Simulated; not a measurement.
# Cost against accuracy in the optics of Ti2CF2 (model structure), part 2 of 2

Aim: to see which settings the spectrum of Ti2CF2 (model structure) depends on, and what each costs. The structure is a model built here, which may or may not match a known phase.

DFT, PBE, plane-wave PAW, default files, scalar-relativistic, independent-particle optical response without local fields.

So far. Step 5 (Line width, 0.2 eV): The strongest peak goes from 5.40 to 5.43 eV, at about the same cost. Step 6 (Biaxial strain, x +6.0 %, y +6.0 %): The strongest peak, at 5.40 eV before, now lies at 4.63 eV, at about the same cost.

### 7. Coarser mesh, 12×12×1

The spectrum is a sum over the zone, so the mesh is the first thing to converge.

File input.yaml:

```yaml
crystal:
  lattice:
    - [3.0534981321, 0.0, 0.0]
    - [-1.526749066, 2.6444069528, 0.0]
    - [0.0, 0.0, 19.78]
  atoms:
    - { symbol: Ti, position: [0.0, 0.0, 0.5575391489] }
    - { symbol: Ti, position: [0.6666666667, 0.3333333333, 0.4424608511] }
    - { symbol: F, position: [0.0, 0.0, 0.3791148915] }
    - { symbol: F, position: [0.6666666667, 0.3333333333, 0.6208851085] }
    - { symbol: C, position: [0.3333333333, 0.6666666667, 0.5] }
kpoints:
  mp_grid: { grid: [13, 13, 1] }
scf:
  occupations: { method: fermi_dirac, width: 0.05 }
hamiltonian:
  xc: pbe
  pseudopotentials: { kind: paw }
output:
  optics:
    e_range: [0, 20]
    de: 0.05
    sigma: 0.1
    drude_damping: 0.05
    nscf_kmesh: { grid: [12, 12, 1] }
    bands: { spectra_wanted_up_to: 20 }
```

Command:

```console
> dft run input.yaml --threads 4 --pin off --max-ram 8192MiB --backend cpu --events-out ev --progress --plain --runs-dir out
```

Numbers of over 12 decimals in the logs are rounded to 6 here.

The log of the run:

```text
[...]
Crystal: 5 atoms, lattice volume = 159.717 Å³
Basis set: ecut = 420 eV, 3127 PW (Γ)
Bands: 26, of which v1, the nominal top of the filled ones, is band 21 counted from 1 (20 counted from 0)
[...]
k-points: 21 of 169
[...]
SCF 1 converged in 10 iterations: F = -6872.477053 eV  dr2 = 1.40e-12
[...]
SCF converged after 10 iterations
Free energy (F): -6872.477053 eV
[...]
Fermi energy:    0.959674 eV
[...]
(head of the table of spectra)
# intraband_term = drude
# n_periodic_directions = 2
[...]
# eps1_interband_at_0_completed(xx yy zz) = 117.510456 117.510456 4.430639
# k_sum = mesh_cells
# eps2_relative_error = 0.0031
# drude_weight_relative_error = 0.0075
# eps1_interband_at_0_relative_error = 0.0237
# f_sum_interband_n_eff(xx yy zz) = 23.018643 23.018643 23.991960
# f_sum_interband_n_eff_momentum_only(xx yy zz) = 18.340004 18.340004 19.114044
# fermi_ev = 0.976754
# fermi_mp_grid = 12 12 1
# fermi_mp_shift = 0 0 0
# occupation_method = fermi_dirac
# smearing_width_ev = 5e-2
# drude_damping_ev = 5e-2
[...]
# drude_plasma_energy_ev(xx yy zz) = 2.934085 2.934085 0.000000
# f_sum_intraband_n_eff(xx yy zz) = 0.997201 0.997201 0.000000
# f_sum_n_eff(xx yy zz) = 24.015845 24.015845 23.991960 of n_electrons = 42.000000
```

Elapsed: 17 s, on 4 threads of AMD EPYC 7R13 (Zen 3), shared host; peak memory 1.3 GiB.

Read-outs, printed or worked out from the files:

* strongest absorbance peak: 5.403 eV
* peak absorbance: 26.37 %
* bands summed: 84
* spectra valid up to: 27.92 eV
* program's estimate of the k-sum error in Im epsilon: 0.31 %
* electrons in the f-sum: 24.02

The absorbance of the free sheet has structure finer than the step of the table below, so its rows give means over 1 eV, whole bins alone (the curve runs from 0.3 to 20 eV). Peaks (eV: height): base run 5.4: 26.4, 8.7: 23.7, 13.8: 8.38, 19.4: 8.21; coarser mesh, 12×12×1 5.4: 26.4, 8.7: 23.7, 13.8: 8.37, 19.4: 8.21.

The runs together. Table of absorbance of the free sheet by photon energy; means over each step:

```csv
photon energy (eV),base run (%),"coarser mesh, 12×12×1 (%)"
1,1.82,1.81
2,2.39,2.39
3,2.72,2.72
4,3.21,3.21
5,13.0,13.0
6,10.8,10.8
7,6.24,6.24
8,9.51,9.52
9,12.5,12.5
10,4.25,4.25
11,5.69,5.69
12,7.56,7.56
13,6.99,6.99
14,7.01,7.01
15,5.97,5.97
16,5.59,5.59
17,6.71,6.71
18,6.81,6.81
19,7.36,7.35
```

The strongest peak stays at 5.40 eV, in 52 % of the base run's time.

### 8. Settings drawn wide

A setting or two is moved away from the usual value to see whether the spectrum cares.

Edit input.yaml of step 7 so:

```diff
@@ -15,2 +15,3 @@
   occupations: { method: fermi_dirac, width: 0.05 }
+  mixing: { algorithm: anderson, beta: 0.2, ndim: 16 }
 hamiltonian:
@@ -24,3 +25,6 @@
     drude_damping: 0.05
-    nscf_kmesh: { grid: [12, 12, 1] }
+    nscf_kmesh: { grid: [18, 18, 1] }
     bands: { spectra_wanted_up_to: 20 }
+basis:
+  xc_grid: 1
+  ecutwfc: "500 eV"
```

The log of the run:

```text
[...]
Crystal: 5 atoms, lattice volume = 159.717 Å³
Basis set: ecut = 500 eV, 4129 PW (Γ)
Bands: 26, of which v1, the nominal top of the filled ones, is band 21 counted from 1 (20 counted from 0)
[...]
k-points: 21 of 169
[...]
SCF 1 converged in 13 iterations: F = -6872.491666 eV  dr2 = 9.07e-12
[...]
SCF converged after 13 iterations
[...]
Free energy (F): -6872.491666 eV
[...]
Fermi energy:    0.960126 eV
[...]
(head of the table of spectra)
# intraband_term = drude
# n_periodic_directions = 2
[...]
# eps1_interband_at_0_completed(xx yy zz) = 117.425437 117.425437 4.430595
# k_sum = mesh_cells
# eps2_relative_error = 0.0020
# drude_weight_relative_error = 0.0055
# eps1_interband_at_0_relative_error = 0.0107
# f_sum_interband_n_eff(xx yy zz) = 23.025650 23.025650 23.996407
# f_sum_interband_n_eff_momentum_only(xx yy zz) = 18.322618 18.322618 19.113736
# fermi_ev = 0.977132
# fermi_mp_grid = 18 18 1
# fermi_mp_shift = 0 0 0
# occupation_method = fermi_dirac
# smearing_width_ev = 5e-2
# drude_damping_ev = 5e-2
[...]
# drude_plasma_energy_ev(xx yy zz) = 2.934440 2.934440 0.000000
# f_sum_intraband_n_eff(xx yy zz) = 0.997443 0.997443 0.000000
# f_sum_n_eff(xx yy zz) = 24.023093 24.023093 23.996407 of n_electrons = 42.000000
```

Wall time 38 s (4 threads); peak memory 1.5 GiB.

Numbers from this step:

```
strongest absorbance peak                           : 5.402 eV
spectra valid up to                                 : 27.93 eV
program's estimate of the k-sum error in Im epsilon : 0.2 %
```

The absorbance of the free sheet has structure finer than the step of the table below, so its rows give means over 0.5 eV, whole bins alone (the curve runs from 0.3 to 20 eV). Peaks (eV: height): base run 5.40: 26.4, 8.65: 23.7, 13.85: 8.38, 19.45: 8.21; settings drawn wide 5.40: 26.4, 8.65: 23.7, 13.85: 8.40, 19.45: 8.24.

The runs together. Table of absorbance of the free sheet by photon energy; means over each step:

```csv
photon energy (eV),base run (%),settings drawn wide (%)
1.0,1.39,1.39
1.5,1.19,1.19
2.0,2.65,2.65
2.5,2.74,2.74
3.0,3.05,3.05
3.5,1.94,1.93
4.0,2.48,2.48
4.5,5.95,5.95
5.0,10.7,10.7
5.5,22.9,22.9
6.0,7.12,7.11
6.5,7.74,7.74
7.0,6.40,6.40
7.5,4.55,4.55
8.0,9.30,9.31
8.5,18.2,18.2
9.0,11.5,11.4
9.5,4.95,4.95
10.0,3.97,3.97
10.5,5.01,5.01
11.0,5.39,5.39
11.5,7.43,7.43
12.0,7.39,7.39
12.5,7.10,7.10
13.0,7.07,7.08
13.5,7.06,7.06
14.0,7.24,7.24
14.5,6.78,6.76
15.0,5.66,5.68
15.5,5.49,5.49
16.0,5.37,5.38
16.5,6.32,6.31
17.0,7.00,7.00
17.5,6.48,6.47
18.0,6.74,6.74
18.5,7.10,7.11
19.0,7.25,7.23
19.5,7.26,7.30
```

The strongest peak stays at 5.40 eV, at about the same cost.

### 9. Runs side by side

Times are for 4 threads of AMD EPYC 7R13 (Zen 3), shared host. The runs compared:

```csv
no.,run,strongest absorbance peak (eV),time,memory (GiB)
1,spectrum,5.403,32 s,1.4
2,open boundary along the normal,5.403,63 s,1.8
3,"line width, 0.2 eV",5.429,31 s,1.4
4,"biaxial strain, x +6.0 %, y +6.0 %",4.631,35 s,1.4
5,"coarser mesh, 12×12×1",5.403,17 s,1.3
6,settings drawn wide,5.402,38 s,1.5
```

### 10. Summary of results

```
strongest absorbance peak : 5.40 eV
peak absorbance           : 26.4 %
```

What this shows: In the base run the highest peak of the absorbance, the carriers’ rise at the lowest energies apart, is 26.4 % of normally incident light, at 5.40 eV (E ∥ x, up to 20 eV). The carriers' damping of 0.05 eV is typed, not computed; it shapes the response at the lowest energies. The run has no spin polarisation; magnetic order or correlation, untested here, could change the spectrum. In the base run the cell is 19.8 Å high, and the in-plane polarisability is (ε − 1) times that height over 4π; a run in another cell uses its own height. The Fermi-Dirac width of 0.05 eV acts as an electron temperature of 580 K in the carriers' term.

[Logs are printed without paths, hosts, clocks, repeated set-up lines and the standing remarks that a program may print on its own settings, such as how far it seeks lower states.]

[Hosts, paths, dates, database ids (printed as entryN), source tags and the programs' standing remarks are cut or masked in the printed files.]
